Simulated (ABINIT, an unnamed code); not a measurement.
# How the form of the self-energy moves the gap of KMgH3 (Pm-3m), part 2 of 2

Aim: compare treatments of exchange, screening and correlation for the gap of KMgH3 (Pm-3m).

ABINIT 10.8.3.22 (patched build); LDA and many-body steps on it, plane waves. Known limits of the many-body steps: not at the basis limit; coarse k mesh.

So far. Step 5 (G0W0, Hybertsen-Louie plasmon pole): Against G0W0 in ABINIT (2×2×2 mesh, 54 bands, screening to 114.3 eV, Godby-Needs plasmon pole), the gap moves by −0.219 eV. Step 6 (G0W0, Engel-Farid plasmon pole): Against G0W0 in ABINIT (2×2×2 mesh, 54 bands, screening to 114.3 eV, Godby-Needs plasmon pole), the gap moves by −0.016 eV.

## 7. One-shot COHSEX

This step: one-shot COHSEX on LDA, plane waves, norm-conserving pseudopotentials.

Input file run.abi:

```
acell 3*1.0 Angstrom
rprim 
  4.025000000000 0.000000000000 0.000000000000
  0.000000000000 4.025000000000 0.000000000000
  0.000000000000 0.000000000000 4.025000000000
ntypat 3
znucl 19 12 1
natom 5
typat 1 2 3 3 3
xred 
  0.000000000000 0.000000000000 0.000000000000
  0.500000000000 0.500000000000 0.500000000000
  0.000000000000 0.500000000000 0.500000000000
  0.500000000000 0.000000000000 0.500000000000
  0.500000000000 0.500000000000 0.000000000000
pp_dirpath "pseudos"
pseudos "K.upf, Mg.upf, H.upf"
ecut 38
ngkpt 2 2 2
nshiftk 1
shiftk 0 0 0
kptopt 1
chksymbreak 0
istwfk *1
occopt 1
irdwfk 1
optdriver 4
nband 54
gwcalctyp 7
ecutsigx 38
symsigma 1
nkptgw 3
kptgw 
  0.5000000000 0.0000000000 0.0000000000
  0.5000000000 0.5000000000 0.5000000000
  0.0000000000 0.0000000000 0.0000000000
bdgw 
  10 13
  9 15
  10 14
ecuteps 4.2
irdscr 1
indata_prefix "in"
outdata_prefix "out"
tmpdata_prefix "tmp"
```

On the command line:

```sh
abinit run.abi > log
```

Numbers of over 12 decimals in the logs are rounded to 6 here.

The program printed:

```text
.Version 10.8.3.22 of ABINIT. v10.8.2 released Aug 2026.

 Symmetries : space group Pm -3 m (#221); Bravais cP (primitive cubic)
[... echo of the input left out ...]
== DATASET  1 ==================================================================
-   mpi_nproc: 1, omp_nthreads: -1 (-1 if OMP is not activated)

--- !DatasetInfo
iteration_state: {dtset: 1, }
dimensions: {natom: 5, nkpt: 4, mband: 54, nsppol: 1, nspinor: 1, nspden: 1, mpw: 4950, }
cutoff_energies: {ecut:  38.0, pawecutdg:  -1.0, }
[...]
Band     E0 <VxcDFT>   SigX SigC(E0)      Z dSigC/dE  Sig(E)    E-E0       E
[...]
13   7.350  -9.313  -4.160  -4.794   1.000   0.000  -8.954   0.359   7.709
       14   7.350  -9.313  -4.160  -4.794   1.000   0.000  -8.954   0.359   7.709

== END DATASET(S) ==============================================================
================================================================================

 -outvars: echo values of variables after computation  --------
           etotal      0.0000000000E+00
            nband          54
             nkpt           4
          spgroup         221
 [... the other variables as echoed above ...]

 Calculation completed.
```

This step gave:

```
quasiparticle gap on the points computed              : 5.207 eV
starting gap on the mesh                              : 2.048 eV
k of the valence top                                  : 0.5, 0, 0
k of the conduction bottom                            : 0.5, 0.5, 0.5
least direct quasiparticle gap on the computed points : 7.397 eV
```

Against G0W0 in ABINIT (2×2×2 mesh, 54 bands, screening to 114.3 eV, Godby-Needs plasmon pole), the gap moves by +1.035 eV.

## 8. One-shot Hartree-Fock

This step: one-shot Hartree-Fock on LDA, plane waves, norm-conserving pseudopotentials.

run.abi, as its differences from that of step 7:

```diff
@@ -27,4 +27,4 @@
 optdriver 4
-nband 54
-gwcalctyp 7
+nband 15
+gwcalctyp 5
 ecutsigx 38
@@ -40,4 +40,4 @@
   10 14
-ecuteps 4.2
-irdscr 1
+ixc_sigma 40
+fftgw 31
 indata_prefix "in"
```

On the command line:

```sh
abinit run.abi > log
```

The program printed:

```text
.Version 10.8.3.22 of ABINIT. v10.8.2 released Aug 2026.

 Symmetries : space group Pm -3 m (#221); Bravais cP (primitive cubic)
[... echo of the input left out ...]
== DATASET  1 ==================================================================
-   mpi_nproc: 1, omp_nthreads: -1 (-1 if OMP is not activated)

--- !DatasetInfo
iteration_state: {dtset: 1, }
dimensions: {natom: 5, nkpt: 4, mband: 15, nsppol: 1, nspinor: 1, nspden: 1, mpw: 4950, }
cutoff_energies: {ecut:  38.0, pawecutdg:  -1.0, }
[...]
Band     E0 <VxcDFT>   SigX SigC(E0)      Z dSigC/dE  Sig(E)    E-E0       E
[...]
13   7.350  -9.313  -4.160   0.000   1.000   0.000  -4.160   5.153  12.503
       14   7.350  -9.313  -4.160   0.000   1.000   0.000  -4.160   5.153  12.503

== END DATASET(S) ==============================================================
================================================================================

 -outvars: echo values of variables after computation  --------
           etotal      0.0000000000E+00
            nband          15
             nkpt           4
          spgroup         221
 [... the other variables as echoed above ...]

 Calculation completed.
```

Numbers from this step:

```
quasiparticle gap on the points computed              : 9.944 eV
starting gap on the mesh                              : 2.048 eV
k of the valence top                                  : 0.5, 0, 0
k of the conduction bottom                            : 0.5, 0.5, 0.5
least direct quasiparticle gap on the computed points : 12.50 eV
```

Against G0W0 in ABINIT (2×2×2 mesh, 54 bands, screening to 114.3 eV, Godby-Needs plasmon pole), the gap moves by +5.772 eV.

## 9. Screening, 2×2×2 mesh, 54 bands, screening to 114.3 eV

This step: RPA screening on LDA, plane waves, norm-conserving pseudopotentials.

run.abi, as its differences from that of step 8:

```diff
@@ -26,18 +26,14 @@
 irdwfk 1
-optdriver 4
-nband 15
-gwcalctyp 5
-ecutsigx 38
-symsigma 1
-nkptgw 3
-kptgw 
-  0.5000000000 0.0000000000 0.0000000000
-  0.5000000000 0.5000000000 0.5000000000
-  0.0000000000 0.0000000000 0.0000000000
-bdgw 
-  10 13
-  9 15
-  10 14
-ixc_sigma 40
-fftgw 31
+optdriver 3
+nband 54
+ecuteps 4.2
+inclvkb 2
+awtr 1
+symchi 1
+gwcalctyp 2
+nfreqre 16
+freqremax 40 eV
+nfreqim 8
+spmeth 1
+nomegasf 120
 indata_prefix "in"
```

On the command line:

```sh
abinit run.abi > log
```

The program printed:

```text
.Version 10.8.3.22 of ABINIT. v10.8.2 released Aug 2026.

 Symmetries : space group Pm -3 m (#221); Bravais cP (primitive cubic)
[... echo of the input left out ...]
== DATASET  1 ==================================================================
-   mpi_nproc: 1, omp_nthreads: -1 (-1 if OMP is not activated)

--- !DatasetInfo
iteration_state: {dtset: 1, }
dimensions: {natom: 5, nkpt: 4, mband: 54, nsppol: 1, nspinor: 1, nspden: 1, mpw: 4950, }
cutoff_energies: {ecut:  38.0, pawecutdg:  -1.0, }
electrons: {nelect:   2.20000000E+01, charge:   0.00000000E+00, occopt:   1.00000000E+00, tsmear:   1.00000000E-02, }

 SCREENING: Calculation of the susceptibility and dielectric matrices

 Based on a program developped by R.W. Godby, V. Olevano, G. Onida, and L. Reining.
 Incorporated in ABINIT by V. Olevano, G.-M. Rignanese, and M. Torrent.
.Using double precision arithmetic ; gwpc =  8

[... cell and pseudopotentials left out ...]
--------------------------------------------------------------------------------

 ==== K-mesh for the wavefunctions ====
 Number of points in the irreducible wedge :     4
[... list of points left out ...]
 Together with 48 symmetry operations and time-reversal symmetry
 yields     8 points in the full Brillouin Zone.

 ==== Q-mesh for the screening function ====
 Number of points in the irreducible wedge :     4
[... list of points left out ...]
 Together with 48 symmetry operations and time-reversal symmetry
 yields     8 points in the full Brillouin Zone.

 setmesh: FFT mesh size selected  =    27x   27x   27
          total number of points  =        19683

 vcoul_init : cutoff-mode = AUXILIARY_FUNCTION
 q-points for optical limit:   1
     1)      0.000010    0.000020    0.000030

- screening: taking advantage of time-reversal symmetry
- Maximum band index for partially occupied states nbvw = 11
- Remaining bands to be divided among processors   nbcw = 43
- Number of bands treated by each node ~43

 Number of electrons calculated from density =   22.0000; Expected =   22.0000
 average of density, n =  0.049995
 r_s =    1.6839
 omega_plasma =   21.5685 [eV]

 calculating chi0 at frequencies [eV] :
  1    0.000000E+00    0.000000E+00
  2    2.666667E+00    0.000000E+00
  3    5.333333E+00    0.000000E+00
[...]
23    0.000000E+00    5.493120E+01
 24    0.000000E+00    7.734373E+01

--------------------------------------------------------------------------------
  q-point number  1        q = ( 0.000000, 0.000000, 0.000000) [r.l.u.]
--------------------------------------------------------------------------------
[... chi0 elements left out ...]
  [... further frequencies ...]

 No. of calculated frequencies >  15, stop printing
 For q-point:  0.000010 0.000020 0.000030
  dielectric constant =   4.3999
  dielectric constant without local fields =   4.9440

  Average fulfillment of the sum rule on Im[epsilon] for q-point    1 :     44.37  [%]
[... wings left out ...]
  q-point number  2        q = ( 0.500000, 0.000000, 0.000000) [r.l.u.]
--------------------------------------------------------------------------------
[... chi0 elements left out ...]
  [... further frequencies ...]

 No. of calculated frequencies >  15, stop printing
  Average fulfillment of the sum rule on Im[epsilon] for q-point    2 :     51.37  [%]

 [... 2 further q-points ...]
```

This step gave:

- ε∞ with local fields, on this mesh, along the program's q direction: 4.400
- the same without local fields: 4.944
- plasma frequency: 21.57 eV
- plane waves in the screening matrix: 179

## 10. G0W0, contour deformation

This step: G0W0 on LDA, plane waves, norm-conserving pseudopotentials.

run.abi, as its differences from that of step 9:

```diff
@@ -26,14 +26,18 @@
 irdwfk 1
-optdriver 3
+optdriver 4
 nband 54
+gwcalctyp 2
+ecutsigx 38
+symsigma 1
+nkptgw 3
+kptgw 
+  0.5000000000 0.0000000000 0.0000000000
+  0.5000000000 0.5000000000 0.5000000000
+  0.0000000000 0.0000000000 0.0000000000
+bdgw 
+  10 13
+  9 15
+  10 14
 ecuteps 4.2
-inclvkb 2
-awtr 1
-symchi 1
-gwcalctyp 2
-nfreqre 16
-freqremax 40 eV
-nfreqim 8
-spmeth 1
-nomegasf 120
+irdscr 1
 indata_prefix "in"
```

On the command line:

```sh
abinit run.abi > log
```

The program printed:

```text
.Version 10.8.3.22 of ABINIT. v10.8.2 released Aug 2026.

 Symmetries : space group Pm -3 m (#221); Bravais cP (primitive cubic)
[... echo of the input left out ...]
== DATASET  1 ==================================================================
-   mpi_nproc: 1, omp_nthreads: -1 (-1 if OMP is not activated)

--- !DatasetInfo
iteration_state: {dtset: 1, }
dimensions: {natom: 5, nkpt: 4, mband: 54, nsppol: 1, nspinor: 1, nspden: 1, mpw: 4950, }
cutoff_energies: {ecut:  38.0, pawecutdg:  -1.0, }
[...]
Band     E0 <VxcDFT>   SigX SigC(E0)      Z dSigC/dE  Sig(E)    E-E0       E
[...]
14   7.350  -9.313  -4.160  -3.522   0.790  -0.266  -8.025   1.288   8.638
       14   0.000   0.000   0.000   0.003   0.000   0.000   0.002   0.002   0.002

== END DATASET(S) ==============================================================
================================================================================

 -outvars: echo values of variables after computation  --------
           etotal      0.0000000000E+00
            nband          54
             nkpt           4
          spgroup         221
 [... the other variables as echoed above ...]

 Calculation completed.
```

Numbers from this step:

```yaml
g0w0_gap_on_the_points_computed: 4.097 eV
starting_gap_on_the_mesh: 2.048 eV
k_of_the_valence_top: 0.5, 0, 0
k_of_the_conduction_bottom: 0.5, 0.5, 0.5
least_direct_g0w0_gap_on_the_computed_points: 6.298 eV
```

Against G0W0 in ABINIT (2×2×2 mesh, 54 bands, screening to 114.3 eV, Godby-Needs plasmon pole), the gap moves by −0.075 eV.

## 11. Side by side

| run | mesh | bands | screening cutoff (eV) | DFT gap (eV) | gap on the mesh (eV) | direct (eV) | ε∞ used |
| --- | --- | --- | --- | --- | --- | --- | --- |
| G0W0, Godby-Needs plasmon pole | 2×2×2 | 54 | 114.3 | 2.048 | 4.172 | 6.401 | 4.38 |
| G0W0, Hybertsen-Louie plasmon pole | 2×2×2 | 54 | 114.3 | 2.048 | 3.953 | 6.280 | 4.38 |
| G0W0, Engel-Farid plasmon pole | 2×2×2 | 54 | 114.3 | 2.048 | 4.156 | 6.419 | 4.38 |
| one-shot COHSEX | 2×2×2 | 54 | 114.3 | 2.048 | 5.207 | 7.397 | 4.38 |
| one-shot Hartree-Fock | 2×2×2 | - | - | 2.048 | 9.944 | 12.501 | - |
| G0W0, contour deformation | 2×2×2 | 54 | 114.3 | 2.048 | 4.097 | 6.298 | 4.40 |

## 12. What came out

| Item | Value |
| --- | --- |
| G0W0, Godby-Needs plasmon pole | 4.172 eV |
| G0W0, Hybertsen-Louie plasmon pole | 3.953 eV |
| G0W0, Engel-Farid plasmon pole | 4.156 eV |
| one-shot COHSEX | 5.207 eV |
| one-shot Hartree-Fock | 9.944 eV |
| G0W0, contour deformation | 4.097 eV |
| known limits | not at the basis limit; coarse k mesh |

**Reading.** G0W0, Hybertsen-Louie plasmon pole: −0.219 eV against G0W0, Godby-Needs plasmon pole. G0W0, Engel-Farid plasmon pole: −0.016 eV against G0W0, Godby-Needs plasmon pole. One-shot COHSEX: +1.035 eV against G0W0, Godby-Needs plasmon pole. One-shot Hartree-Fock: +5.772 eV against G0W0, Godby-Needs plasmon pole. G0W0, contour deformation: −0.075 eV against G0W0, Godby-Needs plasmon pole. Bare exchange alone opens the gap to 9.94 eV; against G0W0, correlation takes back 5.77 eV. Static COHSEX lies above G0W0: it lacks the factor Z and overstates the Coulomb hole of the filled states. Bands and cutoff are finite, so the gap is not at the basis limit. The miss can reach some tenths of an eV and take either sign; the mesh is an error of its own. In the G0W0 runs levels were corrected at 3 k points alone, so a gap called «on the mesh» is the least over those, and an edge elsewhere would be missed. The 2×2×2 mesh is coarse for this cell, which bears on the long-range parts of exchange and screening. This is the ideal cubic cell; many perovskites, halides above all, are cubic only on average, and local tilts or off-centring can widen the gap.

[Paths, hosts, dates, memory and timing lines, banners, echoed tables and standing remarks are left out of the program output.]

[Logs are printed without paths, hosts, clocks, repeated set-up lines and the standing remarks that a program may print on its own settings, such as how far it seeks lower states.]

[Runs of the session that timed out or met a known fault of the program may be left out.]

[Hosts, paths, dates, database ids (printed as entryN), source tags and the programs' standing remarks are cut or masked in the printed files.]

[G0W0 gaps are taken among the corrected bands and points alone; a level outside them can change the order at an edge.]

[Where the unnamed code stands beside ABINIT at settings called matched, ABINIT's density can come from a denser mesh and the files from another edition; pairs whose starting gaps differed by over 0.03 eV were left out, so agreement reads better than it is.]
